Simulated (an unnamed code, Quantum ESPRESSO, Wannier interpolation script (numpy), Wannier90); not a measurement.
# Mn2N: intrinsic Hall effects, part 2 of 3

How large a transverse current does the Berry curvature of Mn2N drive, and how does it follow the filling?

unnamed code; PBEsol with U = 4 eV on Mn, plane waves, spinors with spin–orbit coupling; Wannier interpolation.

So far. Step 2 (The state with spin–orbit coupling): The run ends ferromagnetic, in the typed pattern.

**4. Sums over the zone**

Level of this step: Wannier interpolation of PBEsol+U plane-wave DFT on spinors with spin-orbit coupling, norm-conserving fully relativistic potentials; rigid bands, intrinsic parts; majority spin along the axis (Wannier interpolation script (numpy)).

The Berry curvature peaks sharply where spin–orbit coupling splits states near the Fermi energy, so the sum is repeated on finer meshes, and a temperature smooths the occupation step.

A script picks the subspace from the projections, lowers the spread by a short descent, and takes spin and orbital operators from the orthonormalised projections. Pairs of states closer than 0.02 eV are damped in the spin and orbital sums (the key broadening serves the optics alone). Meshes are rounded to multiples of the Wannier mesh, and the results are averaged over the point group, which imposes its zeros and equalities. The tops of the windows are set anew from the energies on the Wannier mesh. Vectors are given as (σ_yz, σ_zx, σ_xy). The axis is that of the majority spin, which the programs print as a positive magnetization (up less down electrons); the magnetic moment of electrons points against their spin, so papers that count along it give the other sign.

Contents of berry.in:

```
seed = w
model = projections
fermi_energy = 17.38129
temperature = 300
threads = 4
electrons = 19
moments = 0.000 -0.000 3.442  0.000 -0.000 3.442  0.000 -0.000 0.792
meshes = 30 30 18  65 65 39  100 100 60
reduce_mesh = true
outer_window = -0.12 32.58
frozen_window = -0.12 19.38
subspace_iterations = 15
spread_steps = 150
start = atomic
broadening = 0.1
plane = -0.0 -0.5 -0.5  0 1 0  0 0 1
plane_points = 61
node_window = 0.2
node_mesh = 14
tight_binding_limit = true
bands_file = bands.tsv
path = 0 0 0  0.5 0 0  0.33333333 0.33333333 0  0 0 0  0 0 0.5  0.5 0 0.5
check_window = 1.5
```

The run is started by

```
$ python berry.py berry.in
```

The log of the run:

```text
Wannier interpolation of Berry-phase quantities

 bands 57, functions 32, k-points 75 (5 5 3), neighbours 8
 states in the outer window: 34 to 40; frozen: 21 to 23
 subspace: Omega_I = 24.5601 A^2 after 15 iterations; least singular value of the projections 2.37e-01; spread descent 150 steps; share on the trial orbitals 0.9766
 total spread 28.7425 A^2
   n      centre (A)                     spread (A^2)
   1   -0.0007    1.6296    0.4735     2.3168
   2   -0.0021    1.6150    0.3892     2.5463
   3    1.4127    0.8165    3.9279     2.3200
   4    1.4146    0.8302    4.0126     2.5483
   5   -0.0006    1.6240    1.0981     0.6024
   6   -0.0034    1.6319    1.1048     0.7530
[...]
sums are averaged over 12 operations of the point group (6 with time reversal)
 Fermi level of the model for 19 electrons at 300 K: 17.4002 eV (+19 meV from the typed one)

 bands on the path within 1.5 eV of the Fermi level: miss against the run's own, r.m.s. 46.8 meV, largest 386 meV (645 levels)
 model ready after 17 s

 anomalous Hall conductivity at the Fermi level (S/cm)
   mesh            T = 0: yz          zx          xy    |  T: yz          zx          xy       seconds   points summed
   30   30   18          0.0         0.0       -18.4  |         0.0         0.0      -204.2       7.8     16200
   65   65   39          0.0         0.0      -293.8  |         0.0         0.0      -272.5       8.5     17325
  100  100   60          0.0         0.0      -238.4  |         0.0         0.0      -254.3      27.9     58575
 mesh 30 30 18: spin Hall z:xy x:yz y:zx     -55.0     240.9    -806.1; orbital    2060.5     361.9     838.4; Nernst   0.000   0.000  -0.247
 mesh 65 65 39: spin Hall z:xy x:yz y:zx      10.1     274.2    -873.0; orbital    2046.2     415.5     837.6; Nernst   0.000   0.000  -0.431
 mesh 100 100 60: spin Hall z:xy x:yz y:zx       2.8     289.9    -869.4; orbital    2055.4     417.8     873.1; Nernst   0.000   0.000  -0.448
 without the off-diagonal position elements, mesh 65 65 39, at T:         0.0         0.0      -266.3
 largest part removed by the averaging on the shifted mesh 30 30 18 (noise of model and mesh): ahc 69, shc 97, ohc 66

 at the Fermi level, T = 300 K: states below 19.000, density of states 1.930 /eV a cell
 anomalous Nernst conductivity yz zx xy (A/(m K)):     0.000     0.000    -0.448
 plasma energies xx yy zz (eV):    5.372    5.372    4.447
 spin moment of the model (muB):    0.000    0.000    7.328
 orbital moment about the atoms (muB):   0.0000   0.0000   0.0195
 spin Hall conductivity ((hbar/e) S/cm); rows current, columns field
   x       119.3        0.0        0.0
             0.0     -119.3      289.9
             0.0      869.4        0.0
   y         0.0     -119.3     -289.9
          -119.3        0.0        0.0
          -869.4        0.0        0.0
   z         0.0        2.8        0.0
            -2.8        0.0        0.0
             0.0        0.0        0.0
 orbital (atom-centred) Hall conductivity ((hbar/e) S/cm); rows current, columns field
   x       244.4        0.0        0.0
             0.0     -244.4      417.8
             0.0     -873.1        0.0
   y         0.0     -244.4     -417.8
          -244.4        0.0        0.0
           873.1        0.0        0.0
   z         0.0     2055.4        0.0
         -2055.4        0.0        0.0
             0.0        0.0        0.0
[...]
curvature map on 61 x 61 points: largest |Omega| x y z (A^2)      246.2       31.7       41.5

 touching points of neighbouring bands within 0.2 eV: 22 found (10 s; the search isn't exhaustive)
    k (fractional)              lower band  E-EF (eV)  Chern number
   0.4325  -0.2711   0.3613       19      -0.019 line or unresolved
  -0.1995  -0.3292  -0.2510       20      -0.188       -1
   0.2604  -0.0380   0.0680       18      -0.133 line or unresolved
   0.3254   0.2136  -0.2504       20      -0.119       -1
  -0.0699  -0.2128   0.0723       18      -0.198 line or unresolved
   0.2022   0.4712  -0.2474       20      -0.173       -1
  -0.4592  -0.2120  -0.2536       20      -0.124       -1
  -0.3256  -0.4619  -0.2517       20      -0.121       -1
   0.2096  -0.2372  -0.0878       19       0.025 line or unresolved
  -0.4615   0.2996  -0.3152       19      -0.154 line or unresolved
   0.2024   0.3269   0.2482       20      -0.174 line or unresolved
   0.2768  -0.4403   0.3501       19      -0.080 line or unresolved
  -0.1947   0.2595   0.0871       19      -0.025 line or unresolved
  -0.1615  -0.2901  -0.3311       19      -0.119 line or unresolved
  -0.3221  -0.1926   0.3214       20      -0.018 line or unresolved
  -0.4606  -0.3308   0.2576       20      -0.148       +1
   0.0498   0.2004  -0.0914       19       0.005 line or unresolved
   0.4374  -0.1597  -0.3518       19      -0.050 line or unresolved
   0.4746   0.1997   0.2989       20      -0.070 line or unresolved
  -0.2625   0.0739  -0.0952       19      -0.015 line or unresolved
  -0.1649   0.4376   0.3539       19      -0.073 line or unresolved
   0.4597   0.3293  -0.2554       20      -0.138       -1

 done after 81 s
```

Elapsed: 81 s, on 4 threads of Arm Neoverse V2, shared host; peak memory 0.36 GiB.

The model follows the run's bands within 1.5 eV of the Fermi energy to 47 meV r.m.s. and 386 meV at worst, inside the 50 and 400 meV that were set as limits.

Wannier model against the run's bands. Electronic bands along the path, in eV, zero at the Fermi level of the self-consistent run; # counts the bands kept:

```
          point    #10    #11    #12    #13    #14    #15   #16   #17
              Γ  -3.95  -3.91  -1.68   1.36   1.41   1.71  1.72  1.81
0.47 of the way  -2.79  -1.69  -0.65  -0.09   0.17   1.08  1.19  1.75
              M  -2.17  -1.46  -1.22  -0.95  -0.28   0.00  3.22  3.30
0.47 of the way  -2.13  -1.04  -0.74  -0.71  -0.43  -0.31  3.19  3.25
              K  -2.02  -1.89  -0.68  -0.67  -0.20   0.65  3.24  3.32
0.47 of the way  -2.32  -0.70  -0.67  -0.45   0.34   0.43  0.58  2.31
              Γ  -3.95  -3.91  -1.68   1.36   1.41   1.71  1.72  1.81
0.47 of the way  -3.60  -2.93  -0.68   1.26   1.49   1.50  1.57  1.65
              A  -3.35  -1.45   0.29   0.51   1.21   1.22  1.57  1.66
0.47 of the way  -3.44  -1.90  -0.25   0.53   0.62   1.28  2.07  2.30
              L  -2.72  -1.66  -1.28  -0.88   0.60   1.09  1.93  2.29
```

The same for DFT:

```
point    #10    #11    #12    #13    #14    #15   #16   #17
    Γ  -3.95  -3.91  -1.68   1.36   1.41   1.71  1.72  1.81
    M  -2.19  -1.43  -1.12  -0.98  -0.16  -0.02  3.19  3.34
    K  -1.98  -1.88  -0.63  -0.62  -0.58   0.63  3.29  3.30
    Γ  -3.95  -3.91  -1.68   1.36   1.41   1.71  1.72  1.81
    A  -3.33  -1.37   0.29   0.51   1.21   1.23  1.57  1.66
    L  -2.76  -1.64  -1.27  -0.78   0.61   1.12  1.93  2.26
```

On the meshes from coarse to fine the Hall conductivity along the spin axis at 300 K reads -204, -272 and -254 S/cm. The last step changes it by about 7 %.

On the meshes from coarse to fine the spin Hall component z:xy at 300 K reads -55, 10 and 3 (hbar/e) S/cm. The value is small, and the last step changes it by about 7.

T = 300 K, mesh [100, 100, 60]. The anomalous Hall conductivity, xy by shift of the Fermi energy, zero at the neutral filling:

shift of the Fermi energy (eV), anomalous Hall conductivity, xy (S/cm) and a bar from the least value:
```
    -1.50       -110 ##########################
    -1.35         64 ##############################
    -1.20        -57 ###########################
    -1.05       -133 #########################
    -0.95       -199 ########################
    -0.80        -90 ##########################
    -0.65        -98 ##########################
    -0.50       -541 ################
    -0.35       -534 ################
    -0.20       -168 #########################
    -0.05       -262 ######################
     0.00       -254 ######################
     0.05       -205 ########################
     0.20        -77 ###########################
     0.35       -122 ##########################
     0.50       -162 #########################
     0.65       -138 #########################
     0.80         58 ##############################
     0.95       -274 ######################
     1.05       -497 #################
     1.20       -371 ####################
     1.35       -606 ##############
     1.50      -1199
```

Bands and moments of 0 K. Anomalous Nernst conductivity, xy against T:

```
T (K)  anomalous Nernst conductivity, xy (A/(m K))
   50                                       -0.211
  100                                       -0.433
  150                                       -0.431
  200                                       -0.414
  300                                       -0.448
  400                                       -0.499
  500                                       -0.542
```

T = 300 K, mesh [100, 100, 60]. Table of spin Hall conductivity, z:xy by shift of the Fermi energy, zero at the neutral filling:

```
shift of the Fermi energy (eV)  spin Hall conductivity, z:xy ((hbar/e) S/cm)
                         -1.50                                          58.8
                         -1.35                                          -7.3
                         -1.20                                             3
                         -1.05                                          19.8
                         -0.95                                          26.4
                         -0.80                                           3.4
                         -0.65                                         -21.6
                         -0.50                                          83.5
                         -0.35                                           111
                         -0.20                                           3.8
                         -0.05                                           8.5
                          0.00                                           2.8
                          0.05                                         -22.4
                          0.20                                          -109
                          0.35                                         -41.2
                          0.50                                          -6.4
                          0.65                                           -81
                          0.80                                          -159
                          0.95                                         -79.9
                          1.05                                          -205
                          1.20                                          -328
                          1.35                                          -330
                          1.50                                          -469
```

Sign(Ω) log10(1 + |Ω|/Å²), Ω along z of the filled states over k along [0.0, 1.0, 0.0] and k along [0.0, 0.0, 1.0].

Ten even steps from '0' (-0.82) to '9' (0.92), each cell a mean:
```
444444444444444444444444455444
444444444444444444444444455444
444444444444444444444444554444
444445545444444444444345544444
444455555444544444445444444444
444455555555544444445444444444
444455556665444444444444444454
444455557855444444444444444454
444455559654444444444444444454
444455533544444444444555444444
444455423444444444444555444444
444454434444444444444575444444
444444444444444444444764444454
544444444444444444443034444455
544544444444444444430144444455
545554444444444444323344444445
555555545544444444344344444445
555555554444444444444444444445
555555543444444444444444444445
555555444444444444444444444444
444554444444444444444444444444
444444444444444444444444444444
```
Columns: k along [0.0, 1.0, 0.0] from -0.5 to 0.5; rows upwards: k along [0.0, 0.0, 1.0] from -0.5 to 0.5.

Touching points found near the Fermi energy:

```
     k1       k2       k3  lower band of the model  E - EF (eV)  Chern number (0: line or unresolved)
 0.4325  -0.2711   0.3613                       19       -0.019                                     0
-0.1995  -0.3292   -0.251                       20       -0.188                                    -1
 0.2604   -0.038    0.068                       18       -0.133                                     0
 0.3254   0.2136  -0.2504                       20       -0.119                                    -1
-0.0699  -0.2128   0.0723                       18       -0.198                                     0
 0.2022   0.4712  -0.2474                       20       -0.173                                    -1
-0.4592   -0.212  -0.2536                       20       -0.124                                    -1
-0.3256  -0.4619  -0.2517                       20       -0.121                                    -1
 0.2096  -0.2372  -0.0878                       19        0.025                                     0
-0.4615   0.2996  -0.3152                       19       -0.154                                     0
 0.2024   0.3269   0.2482                       20       -0.174                                     0
 0.2768  -0.4403   0.3501                       19        -0.08                                     0
-0.1947   0.2595   0.0871                       19       -0.025                                     0
-0.1615  -0.2901  -0.3311                       19       -0.119                                     0
-0.3221  -0.1926   0.3214                       20       -0.018                                     0
-0.4606  -0.3308   0.2576                       20       -0.148                                     1
 0.0498   0.2004  -0.0914                       19        0.005                                     0
 0.4374  -0.1597  -0.3518                       19        -0.05                                     0
 0.4746   0.1997   0.2989                       20        -0.07                                     0
-0.2625   0.0739  -0.0952                       19       -0.015                                     0
-0.1649   0.4376   0.3539                       19       -0.073                                     0
 0.4597   0.3293  -0.2554                       20       -0.138                                    -1
```

Lorentzian half width 0.1 eV; sound only where both levels lie in the frozen window. The interband conductivity by photon energy:

```
photon energy (eV)  Re xx = Re yy (S/cm)  Re zz (S/cm)  Re xy (S/cm)  Im xy (S/cm)
             0.000                  2463          1856          -162             0
             0.500                  3590          2412           -80           -74
             1.000                  2274          2440           -31           -43
             1.500                  1783          2075           -44           -25
             2.000                  1666          2627           -49           -20
             2.500                  1974          2473           -72           -35
             3.000                  2879          3053           -69           -62
             3.500                  3881          4181           -45           -94
             4.000                  4360          4590           -34          -165
             4.500                  4546          4794           126           -76
             5.000                  5635          4506            79             6
             5.500                  5654          4354            42            32
             6.000                  4239          4374            -1           -40
```

**5. A second gauge**

The Hall conductivity doesn't hang on the choice of functions if both span the same states, so a second set is a check.

Contents of berry.in:

```
seed = w
model = tb_file
fermi_energy = 17.38129
temperature = 300
threads = 4
electrons = 19
moments = 0.000 -0.000 3.442  0.000 -0.000 3.442  0.000 -0.000 0.792
meshes = 30 30 18  65 65 39
all_quantities = false
reduce_mesh = true
bands_file = bands.tsv
path = 0 0 0  0.5 0 0  0.33333333 0.33333333 0  0 0 0  0 0 0.5  0.5 0 0.5
check_window = 1.5
```

The run is started by

```
$ python berry.py berry.in
```

The log of the run:

```text
Wannier interpolation of Berry-phase quantities

 model read from w_tb: 32 functions, 259 lattice vectors, mesh 5 5 3
 total spread 23.8440 A^2
   n      centre (A)                     spread (A^2)
   1   -1.4118    0.8153    0.7248     1.6200
   2    0.0007    3.2618    0.7304     1.5547
   3   -0.0003    1.6306    3.6765     1.6228
   4    1.4119   -0.8160    3.6715     1.5540
   5    0.0001    1.6305    1.0932     0.5350
   6    0.0008    1.6316    1.0983     0.6363
[...]
sums are averaged over 12 operations of the point group (6 with time reversal)
 Fermi level of the model for 19 electrons at 300 K: 17.3813 eV (-0 meV from the typed one)

 bands on the path within 1.5 eV of the Fermi level: miss against the run's own, r.m.s. 26.0 meV, largest 172 meV (640 levels)
 model ready after 2 s

 anomalous Hall conductivity at the Fermi level (S/cm)
   mesh            T = 0: yz          zx          xy    |  T: yz          zx          xy       seconds   points summed
   30   30   18          0.0         0.0      -261.5  |         0.0         0.0      -263.6       3.5     16200
   65   65   39          0.0         0.0      -423.7  |         0.0         0.0      -249.6       3.7     17325
 largest part removed by the averaging on the shifted mesh 30 30 18 (noise of model and mesh): ahc 42

 at the Fermi level, T = 300 K: states below 19.001, density of states 1.888 /eV a cell
 anomalous Nernst conductivity yz zx xy (A/(m K)):     0.000     0.000    -0.535

[...]
done after 9 s
```

It took 9.1 s on 4 threads; peak memory 0.28 GiB.

This step gave:

- miss along the path near the Fermi energy, r.m.s.: 0.02599 eV
- total spread: 23.84 Å²

On the same mesh the Hall value goes from -272 to -250 S/cm, a change of 8.4 %. The Nernst value goes from -0.43 to -0.54 A/(m K).

(Continued in part 3 of 3.)

[Logs and program files are shortened in this print: banners, set-up blocks, solver, clock and traceback lines can be left out without a mark of their own.]

[Logs are printed without paths, hosts, clocks, repeated set-up lines and the standing remarks that a program may print on its own settings, such as how far it seeks lower states.]

[Hosts, paths, dates, database ids (printed as entryN), source tags and the programs' standing remarks are cut or masked in the printed files.]

[Where a cell is said to come from a database of computed structures, the database is the Materials Project.]

[Lattice constants of own cells that a recipe calls measured were typed without a cited source.]

[This study's Quantum ESPRESSO runs used version 7.5.]
